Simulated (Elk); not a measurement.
**Bands of FeClO in the lowest magnetic state tried**

Wanted: the exchange-split electronic structure of FeClO.

Main program and level: Elk 11.2.3 (patched build); PBE with U = 4.50 eV on Fe d; all-electron APW+lo, Dirac cores, scalar-relativistic bands.

The database entry behind the starting cell differs from later determinations by our own check (an axis about 3.3 % short against later determinations), so it need not match the best structure at ambient conditions.

### Step 1. The starting structure

It takes space group Pmmn (No. 59, orthorhombic). Conventional cell: a = 3.300 Å, b = 3.750 Å, c = 7.650 Å, α = 90.00°, β = 90.00°, γ = 90.00°. Nearest to Fe lie 4 O at 1.88 to 2.15 Å and 2 Cl at 2.29 Å. Cl has 2 Fe at 2.29 Å nearest. Nearest to O lie 4 Fe at 1.88 to 2.15 Å. Farther neighbours and most contacts between anions are not listed.

### Step 2. Ground-state run

Bands and densities of states are read from a converged potential, so the magnetic state comes first.

This is the lowest of the starts that converged (antiferro +-).

The last three numbers of an atom's line are a seed field in its sphere. It points against the wanted moment and shrinks by the factor reducebf each loop.

elk.in

```
tasks
  0

xctype
  20

rgkmax
  7.0

nempty
  8

swidth
  0.001837

reducebf
  0.6

epsengy
  1e-05

maxscl
  100

lmaxi
  3

lmaxo
  10

lmaxapw
  10

spinpol
  .true.

sppath
  './'

avec
  6.23609621127 0.00000000000 0.00000000000
  0.00000000000 7.08647296735 0.00000000000
  0.00000000000 0.00000000000 14.45640485339

atoms
  3
  'Fe.in'
  2
  0.0000000000 0.5000000000 0.0970000000   0.000000 0.000000 -0.400000
  0.5000000000 0.0000000000 0.9030000000   0.000000 0.000000 0.400000
  'Cl.in'
  2
  0.5000000000 0.5000000000 0.3050000000   0.000000 0.000000 0.000000
  0.0000000000 0.0000000000 0.6950000000   0.000000 0.000000 0.000000
  'O.in'
  2
  0.5000000000 0.5000000000 0.9170000000   0.000000 0.000000 0.000000
  0.0000000000 0.0000000000 0.0830000000   0.000000 0.000000 0.000000

ngridk
  8 6 4

dft+u
  1 1
  1 2 0.165372 0.000000
```

Command:

```sh
> OMP_NUM_THREADS=4 elk
```

Numbers of over 12 decimals in the logs are rounded to 6 here.

Log:

```text
Warning(init1): few empty states an atom for a second variation :    8.000000000
 they are its basis, with spin, DFT+U, afieldc (12 by default), in Hartree-Fock and RDMFT; 30 and more for pressures
Warning(linengy): could not find 1 linearisation energies in s.c. loop 7

--- INFO.OUT ---
┌─────────────────────────┐
│ Elk code version 11.2.3 │
└─────────────────────────┘

All units are atomic (Hartree, Bohr, etc.)

┌─────────────────────────────────────────────────┐
│ Ground-state run starting from atomic densities │
└─────────────────────────────────────────────────┘

Lattice vectors :
   6.236096211       0.000000000       0.000000000
   0.000000000       7.086472967       0.000000000
   0.000000000       0.000000000       14.45640485

Species : 1 (Fe)
 parameters loaded from : Fe.in
 name : iron
 nuclear charge    :   -26.00000000
 electronic charge :    26.00000000
 atomic mass :    101799.2075
 muffin-tin radius :    1.999435443
 number of radial points in muffin-tin :    993
 inner part over the whole radius :   0.9968022748E-02
 number on inner part of muffin-tin    :    697
 approximate nuclear radius :   0.7160107270E-04
 number of mesh points to nuclear radius :    335
 atomic positions (lattice), magnetic fields (Cartesian) :
  1 :   0.25000000  0.25000000  0.09700000    0.00000000  0.00000000 -0.40000000
  2 :  -0.25000000 -0.25000000 -0.09700000    0.00000000  0.00000000  0.40000000

Species : 2 (Cl)
 parameters loaded from : Cl.in
 name : chlorine
 nuclear charge    :   -17.00000000
 electronic charge :    17.00000000
 atomic mass :    64626.86550
 muffin-tin radius :    2.200000000
 number of radial points in muffin-tin :    793
 inner part over the whole radius :   0.9992010025E-02
 number on inner part of muffin-tin    :    555
 approximate nuclear radius :   0.6305718926E-04
 number of mesh points to nuclear radius :    253
 atomic positions (lattice), magnetic fields (Cartesian) :
  1 :  -0.25000000  0.25000000  0.30500000    0.00000000  0.00000000  0.00000000
  2 :   0.25000000 -0.25000000 -0.30500000    0.00000000  0.00000000  0.00000000

Species : 3 (O)
 parameters loaded from : O.in
 name : oxygen
 nuclear charge    :   -8.000000000
 electronic charge :    8.000000000
 atomic mass :    29165.12205
 muffin-tin radius :    1.499576582
 number of radial points in muffin-tin :    593
 inner part over the whole radius :   0.9792960876E-02
 number on inner part of muffin-tin    :    405
 approximate nuclear radius :   0.5115538663E-04
 number of mesh points to nuclear radius :    175
 atomic positions (lattice), magnetic fields (Cartesian) :
  1 :  -0.25000000  0.25000000 -0.08300000    0.00000000  0.00000000  0.00000000
  2 :   0.25000000 -0.25000000  0.08300000    0.00000000  0.00000000  0.00000000

Total number of atoms per unit cell :    6
Total muffin-tin volume :    184.4187770
 ratio of muffin-tin to unit cell volume :   0.2886701605

Spin treatment :
 spin-polarised
 global magnetic field (Cartesian) :    0.000000000       0.000000000       0.000000000
 collinear magnetisation in z-direction

Number of Bravais lattice symmetries :    8
Number of crystal symmetries         :    8
Crystal has inversion symmetry
Real symmetric eigensolver will be used

k-point grid :      8     6     4
k-point offset :    0.000000000       0.000000000       0.000000000
k-point set is reduced with full crystal symmetry group
Total number of k-points :       60

Muffin-tin radius times maximum |G+k| :    7.000000000
 using average radius
Maximum |G+k| for APW functions       :    3.684849217
Maximum (1/2)|G+k|²                   :    6.789056876
Maximum |G| for potential and density :    12.00000000
Constant for pseudocharge density :    7
 order of it for each species :   14  14  14
 order of it for pair densities of each species (exact exchange by exxq0 0: 18) :   11  13   5
Radial integration step length :    1

G-vector grid sizes :     24    28    56
Number of G-vectors :    18635

Maximum angular momentum used for
 APW functions            :   10
 outer part of muffin-tin :   10
 inner part of muffin-tin :    3

Number of empty states         :     48
Total number of valence states :    156
Total number of core states    :     44

Third-order local-orbitals added for an l without core states : T
Total number of local-orbitals :     72

Exchange-correlation functional :     20     0     0
 Perdew-Burke-Ernzerhof, Phys. Rev. Lett. 77, 3865 (1996)
 gradient requirement :    1
 generalised gradient approximation (GGA)

DFT+U calculation
 fully localised limit (FLL)
 see Phys. Rev. B 52, R5467 (1995)
 species : 1 (Fe), l = 2, U =   0.16537200, J =   0.00000000

Smearing type :    3
 Fermi-Dirac
Smearing width :   0.1837000000E-02
Effective electronic temperature (K) :    580.0787206

Mixing type :    3
 Broyden mixing, J. Phys. A: Math. Gen. 17, L317 (1984)

Kohn-Sham potential initialised from atomic data

┌──────────────────────────────┐
│ Self-consistent loop started │
└──────────────────────────────┘

┌─────────────────┐
│ Loop number : 1 │
└─────────────────┘

Energies :
 Fermi                       :     0.31286448886035E-01
 sum of occupied eigenvalues :     -2092.6727611616
 electron kinetic            :      3654.4837638676
 core electron kinetic       :      3306.0895990115
 Coulomb                     :     -7089.6100988580
 Coulomb potential           :     -5503.5673870433
 nuclear-nuclear             :     -402.59899853294
 electron-nuclear            :     -7883.3436189786
 Hartree                     :      1196.3325186535
 Madelung                    :     -4337.8264053363
 xc potential                :     -243.24914233797
 xc effective B-field        :    -0.425109
 external B-field            :      0.000000
 exchange                    :     -180.96941938970
 correlation                 :     -4.268132
 DFT+U                       :     0.621525
 electron entropic           :    -0.18271773812850E-02
 total energy                :     -3619.7441886013
 (external B-field energy excluded from total)

Density of states at Fermi energy :    173.4462839
 (states/Hartree/unit cell)

Estimated indirect band gap :   0.1913037291E-03
 from k-point 12 to k-point 30
Estimated direct band gap   :   0.3090217844E-02
 at k-point 27

Charges :
 core                        :    44.00000000
 valence                     :    58.00000000
 interstitial                :    9.042874888
 muffin-tins (core leakage)
  species : 1 (Fe)
   atom 1                    :    23.57461300     ( -0.2152480878E-06)
   atom 2                    :    23.57461300     ( -0.2152480878E-06)
  species : 2 (Cl)
   atom 1                    :    15.62248869     (  0.1496324320E-04)
   atom 2                    :    15.62248869     (  0.1496324320E-04)
  species : 3 (O)
   atom 1                    :    7.281460866     (  0.1036257502E-06)
   atom 2                    :    7.281460866     (  0.1036257502E-06)
 total in muffin-tins        :    92.95712511
 total calculated charge     :    101.9999651
 total charge                :    102.0000000
 error                       :   0.3491051977E-04

Moments :
 interstitial                :  -0.9388033838E-16
 muffin-tins
  species : 1 (Fe)
   atom 1                    :    3.146794303
   atom 2                    :   -3.146794303
  species : 2 (Cl)
   atom 1                    :   0.1724950455
   atom 2                    :  -0.1724950455
  species : 3 (O)
   atom 1                    :  -0.2637581341E-01
   atom 2                    :   0.2637581341E-01
 total in muffin-tins        :  -0.5204170428E-16
 total moment                :  -0.1459220427E-15

[... earlier loops left out ...]

┌──────────────────┐
│ Loop number : 36 │
└──────────────────┘

Energies :
 Fermi                       :     0.144890
 sum of occupied eigenvalues :     -2083.1751860671
 electron kinetic            :      3658.4982699744
 core electron kinetic       :      3305.4324264158
 Coulomb                     :     -7092.6944849384
 Coulomb potential           :     -5501.3053882123
 nuclear-nuclear             :     -402.59899853294
 electron-nuclear            :     -7891.5820490915
 Hartree                     :      1201.4865626861
 Madelung                    :     -4342.0417908322
 xc potential                :     -239.64496313317
 xc effective B-field        :    -0.723105
 external B-field            :      0.000000
 exchange                    :     -181.24379528080
 correlation                 :     -4.264509
 DFT+U                       :     0.750135
 electron entropic           :    -0.22850732413253E-06
 total energy                :     -3618.9543838530
 (external B-field energy excluded from total)

Density of states at Fermi energy :   0.5709636257E-02
 (states/Hartree/unit cell)

Estimated indirect band gap :   0.3578222867E-01
 from k-point 20 to k-point 25
Estimated direct band gap   :   0.4412296439E-01
 at k-point 16

Charges :
 core                        :    44.00000000
 valence                     :    58.00000000
 interstitial                :    9.190073330
 muffin-tins (core leakage)
  species : 1 (Fe)
   atom 1                    :    23.78714825     ( -0.2152526530E-06)
   atom 2                    :    23.78714825     ( -0.2152526530E-06)
  species : 2 (Cl)
   atom 1                    :    15.73907268     (  0.1525486815E-04)
   atom 2                    :    15.73907268     (  0.1525486815E-04)
  species : 3 (O)
   atom 1                    :    6.878742400     (  0.1145753583E-06)
   atom 2                    :    6.878742400     (  0.1145753583E-06)
 total in muffin-tins        :    92.80992667
 total calculated charge     :    101.9999605
 total charge                :    102.0000000
 error                       :   0.3948236591E-04

Moments :
 interstitial                :  -0.1992945484E-15
 muffin-tins
  species : 1 (Fe)
   atom 1                    :    4.072244707
   atom 2                    :   -4.072244707
  species : 2 (Cl)
   atom 1                    :   0.2275907953
   atom 2                    :  -0.2275907953
  species : 3 (O)
   atom 1                    :  -0.5419266490E-01
   atom 2                    :   0.5419266490E-01
 total in muffin-tins        :  -0.9367506770E-15
 total moment                :  -0.1136045225E-14

┌──────────────────────────────┐
│ Self-consistent loop stopped │
└──────────────────────────────┘

Wrote STATE.OUT
```

The job ended after 35 min (4 threads of Arm Neoverse V1, shared host; peak memory 0.73 GiB).

Spin moment in the muffin-tin sphere by atom:

| atom | spin moment in the muffin-tin sphere (μB) |
| --- | --- |
| Fe1 | 4.07 |
| Fe2 | -4.07 |
| Cl3 | 0.23 |
| Cl4 | -0.23 |
| O5 | -0.05 |
| O6 | 0.05 |

Numbers from this step:

* density of states at the Fermi level: 2.10e-4 states/eV/cell
* moment between the spheres: 0 μB
* magnetization: 0 μB
* final state: antiferromagnetic

### Step 3. Bands and density of states

The potential is kept. Point names follow a standard table for this cell's lattice and can differ from other conventions. The density of states is interpolated from the levels on the mesh (so its value at the Fermi level can differ from the smeared one of the ground-state run), and the bands are solved anew along a path of special points.

elk.in, as its differences from that of step 2:

```diff
@@ -1,3 +1,7 @@
 tasks
-  0
+  10
+  20
+  15
+  33
+  73
 
@@ -48,4 +52,4 @@
   2
-  0.0000000000 0.5000000000 0.0970000000   0.000000 0.000000 -0.400000
-  0.5000000000 0.0000000000 0.9030000000   0.000000 0.000000 0.400000
+  0.0000000000 0.5000000000 0.0970000000   0.000000 0.000000 -0.000400
+  0.5000000000 0.0000000000 0.9030000000   0.000000 0.000000 0.000400
   'Cl.in'
@@ -65 +69,22 @@
   1 2 0.165372 0.000000
+
+wplot
+  300 60 1
+  -0.35000 0.25000
+
+plot1d
+  7 84
+  0.00000000 0.00000000 0.00000000
+  0.50000000 0.00000000 0.00000000
+  0.50000000 0.50000000 0.00000000
+  0.00000000 0.50000000 0.00000000
+  0.00000000 0.00000000 0.00000000
+  0.00000000 0.00000000 0.50000000
+  0.50000000 0.00000000 0.50000000
+
+plot3d
+  0 0 0
+  1 0 0
+  0 1 0
+  0 0 1
+  17 19 39
```

Command:

```sh
> OMP_NUM_THREADS=4 elk
```

Log:

```text
┌─────────────────────────────────┐
│ Elk code version 11.2.3 started │
└─────────────────────────────────┘

Info(readinput): the functional depends on the density's gradient
 muffin-tin radial points multiplied by    2.00000
 (not where nrmtscf is given)

┌───────────────────┐
│ Current task : 10 │
└───────────────────┘
Info(checkmt): changed muffin-tin radius of species 1 (Fe) from   2.4000 to   1.9994
Info(checkmt): changed muffin-tin radius of species 3 (O) from   1.8000 to   1.4996

Info(findsymcrys): atomic basis shift (lattice) :
  0.2500000000      0.7500000000       0.000000000
See GEOMETRY.OUT for new atomic positions

Info(writedos):
 Total density of states written to TDOS.OUT

 Partial density of states written to PDOS_Sss_Aaaaa.OUT
 for all species and atoms

 Spin-quantisation axis :    0.000000000       0.000000000       1.000000000

 Eigenvalues of a random matrix symmetrised with the site
 symmetries in the Yₗₘ basis written to ELMIREP.OUT for all
 species and atoms. Degenerate eigenvalues correspond to
 irreducible representations of each site symmetry group

 Interstitial density of states written to IDOS.OUT

 Fermi energy is at zero in plots

 DOS units are states/Hartree/unit cell

┌───────────────────┐
│ Current task : 20 │
└───────────────────┘

Info(bandstr):
 Band structure plot written to BAND.OUT

 Fermi energy is at zero in plot

 Vertex location lines written to BANDLINES.OUT

┌───────────────────┐
│ Current task : 15 │
└───────────────────┘

Warning(init1): few empty states an atom for a second variation :    8.000000000
 they are its basis, with spin, DFT+U, afieldc (12 by default), in Hartree-Fock and RDMFT; 30 and more for pressures

Info(writelsj):
 muffin-tin L, S and J expectation values written to LSJ.OUT

┌───────────────────┐
│ Current task : 33 │
└───────────────────┘

Info(rhoplot): 3D density plot written to RHO3D.OUT

┌───────────────────┐
│ Current task : 73 │
└───────────────────┘

Info(vecplot):
 3D magnetisation density written to MAG3D.OUT

┌──────────────────┐
│ Elk code stopped │
└──────────────────┘
```

It took 1.9 min on 4 threads; peak memory 1 GiB.

Electronic bands along the path, in eV, zero at the Fermi level; # counts the bands kept:

| point | up #17 | up #18 | up #19 | up #20 | down #17 | down #18 | down #19 | down #20 |
| --- | --- | --- | --- | --- | --- | --- | --- | --- |
| Γ | -1.28 | 0.59 | 0.64 | 1.12 | -1.28 | 0.59 | 0.64 | 1.12 |
| halfway | -1.72 | 0.67 | 0.96 | 1.10 | -1.72 | 0.67 | 0.96 | 1.10 |
| X | -1.66 | 0.49 | 0.96 | 1.08 | -1.66 | 0.49 | 0.96 | 1.08 |
| halfway | -1.45 | 1.11 | 1.19 | 1.28 | -1.45 | 1.11 | 1.19 | 1.28 |
| S | -0.49 | 1.19 | 1.71 | 1.80 | -0.48 | 1.19 | 1.71 | 1.80 |
| halfway | -0.58 | 1.12 | 1.51 | 1.81 | -0.58 | 1.12 | 1.51 | 1.81 |
| Y | -0.58 | 0.62 | 1.89 | 1.94 | -0.58 | 0.62 | 1.89 | 1.94 |
| halfway | -1.34 | 0.60 | 1.32 | 1.35 | -1.34 | 0.60 | 1.32 | 1.35 |
| Γ | -1.28 | 0.59 | 0.64 | 1.12 | -1.28 | 0.59 | 0.64 | 1.12 |
| 0.43 of the way | -1.28 | 0.59 | 0.64 | 1.12 | -1.28 | 0.59 | 0.64 | 1.12 |
| Z | -1.27 | 0.59 | 0.64 | 1.12 | -1.27 | 0.59 | 0.64 | 1.12 |
| halfway | -1.76 | 0.67 | 0.95 | 1.10 | -1.76 | 0.67 | 0.95 | 1.10 |
| U | -1.58 | 0.49 | 0.96 | 1.10 | -1.58 | 0.49 | 0.96 | 1.10 |

The density of states has structure finer than the step of the table below, so its rows give means over 0.5 eV, whole bins alone (the curve runs from -9.52 to 6.75 eV). Peaks (eV: height): up = down -7.95: 5.67, -2.34: 4.41, 1.14: 4.77, 1.63: 5.09; Fe1 d up -7.95: 3.97; Fe1 d down 1.14: 3.89, 1.63: 3.71, 3.16: 0.786; Cl3 p up -5.06: 0.319, -3.54: 0.481, -2.34: 1.27, -1.80: 1.57; Cl3 p down -4.63: 0.511, -3.70: 0.906, -2.78: 0.493, -2.29: 0.843.

Density of states against energy, zero at the Fermi level; means over each step; values in states/eV/cell:

| energy (eV) | up = down | Fe1 d up | Fe1 d down | Cl3 p up | Cl3 p down | O5 p up | O5 p down |
| --- | --- | --- | --- | --- | --- | --- | --- |
| -9.0 | 0.629 | 0.357 | 0.00171 | 8.9e-4 | 4.6e-4 | 0.00476 | 0.144 |
| -8.5 | 0.815 | 0.467 | 0.00436 | 0.00758 | 0.00225 | 0.0361 | 0.105 |
| -8.0 | 3.74 | 2.59 | 0.0196 | 0.110 | 0.00928 | 0.162 | 0.175 |
| -7.5 | 3.77 | 2.85 | 0.0200 | 0.113 | 0.00708 | 0.110 | 0.0887 |
| -7.0 | 0.860 | 0.669 | 0.00380 | 0.0214 | 0.00214 | 0.0212 | 0.0224 |
| -6.5 | 0.620 | 0.155 | 0.0395 | 0.0262 | 0.00822 | 0.138 | 0.0339 |
| -6.0 | 1.65 | 0.240 | 0.121 | 0.0748 | 0.0325 | 0.412 | 0.165 |
| -5.5 | 1.38 | 0.191 | 0.0511 | 0.142 | 0.0623 | 0.207 | 0.191 |
| -5.0 | 2.43 | 0.235 | 0.107 | 0.251 | 0.309 | 0.299 | 0.314 |
| -4.5 | 2.37 | 0.176 | 0.211 | 0.158 | 0.446 | 0.373 | 0.230 |
| -4.0 | 1.82 | 0.127 | 0.172 | 0.107 | 0.441 | 0.227 | 0.200 |
| -3.5 | 2.61 | 0.199 | 0.191 | 0.329 | 0.527 | 0.306 | 0.278 |
| -3.0 | 2.07 | 0.145 | 0.107 | 0.313 | 0.389 | 0.187 | 0.338 |
| -2.5 | 2.96 | 0.163 | 0.0849 | 0.758 | 0.570 | 0.198 | 0.392 |
| -2.0 | 3.11 | 0.188 | 0.0956 | 0.923 | 0.623 | 0.207 | 0.353 |
| -1.5 | 1.95 | 0.213 | 0.0379 | 0.665 | 0.265 | 0.289 | 0.0915 |
| -1.0 | 0.707 | 0.164 | 0.00830 | 0.118 | 0.0424 | 0.0929 | 0.152 |
| -0.5 | 0.314 | 0.0811 | 0.00422 | 0.0453 | 0.0101 | 0.0384 | 0.0807 |
| 0.0 | 0 | 0 | 0 | 0 | 0 | 0 | 0 |
| 0.5 | 0.689 | 0.00236 | 0.550 | 9.9e-4 | 0.00402 | 0.00532 | 0.0143 |
| 1.0 | 3.09 | 0.00792 | 2.47 | 0.00590 | 0.0864 | 0.0426 | 0.0797 |
| 1.5 | 3.19 | 0.00648 | 2.38 | 0.0138 | 0.186 | 0.142 | 0.106 |
| 2.0 | 1.57 | 0.00292 | 1.17 | 0.00369 | 0.107 | 0.0821 | 0.0551 |
| 2.5 | 0.481 | 1.0e-4 | 0.349 | 0.00136 | 0.0251 | 0.0311 | 0.0177 |
| 3.0 | 0.755 | 1.4e-4 | 0.486 | 0.00360 | 0.0442 | 0.0615 | 0.0442 |
| 3.5 | 0.226 | 2.1e-5 | 0.140 | 5.5e-4 | 0.0135 | 0.0197 | 0.0167 |
| 4.0 | 0 | 0 | 0 | 0 | 0 | 0 | 0 |
| 4.5 | 0 | 0 | 0 | 0 | 0 | 0 | 0 |
| 5.0 | 0.0171 | 5.4e-5 | 1.9e-4 | 4.0e-4 | 2.7e-4 | 4.2e-4 | 2.8e-4 |
| 5.5 | 0.128 | 5.1e-4 | 0.00151 | 0.00450 | 0.00346 | 0.00461 | 0.00323 |
| 6.0 | 0.219 | 0.00120 | 0.00288 | 0.00833 | 0.00663 | 0.0105 | 0.00821 |

### Step 4. Outcome

```
state          : antiferromagnetic
largest moment : 4.07 μB
```

What this shows: Right at the Fermi level (the table gives means over its steps) the density of states is 0 states/eV a cell for spin up and 0 for spin down: a gap in both channels. Within the window shown, the centres of the Fe1 d states of the two spins lie 7.5 eV apart, a rough measure of the splitting of the spins, to which the U adds. The state is the lowest of the starts that converged. These are Kohn–Sham levels without spin–orbit coupling. A linearisation energy was not found in some loops, which can move the energies.

[Logs and program files are shortened in this print: banners, set-up blocks, solver, clock and traceback lines can be left out without a mark of their own.]

[Logs are printed without paths, hosts, clocks, repeated set-up lines and the standing remarks that a program may print on its own settings, such as how far it seeks lower states.]

[Hosts, paths, dates, database ids (printed as entryN), source tags and the programs' standing remarks are cut or masked in the printed files.]

[Where a cell is said to come from a database of computed structures, the database is the Materials Project.]
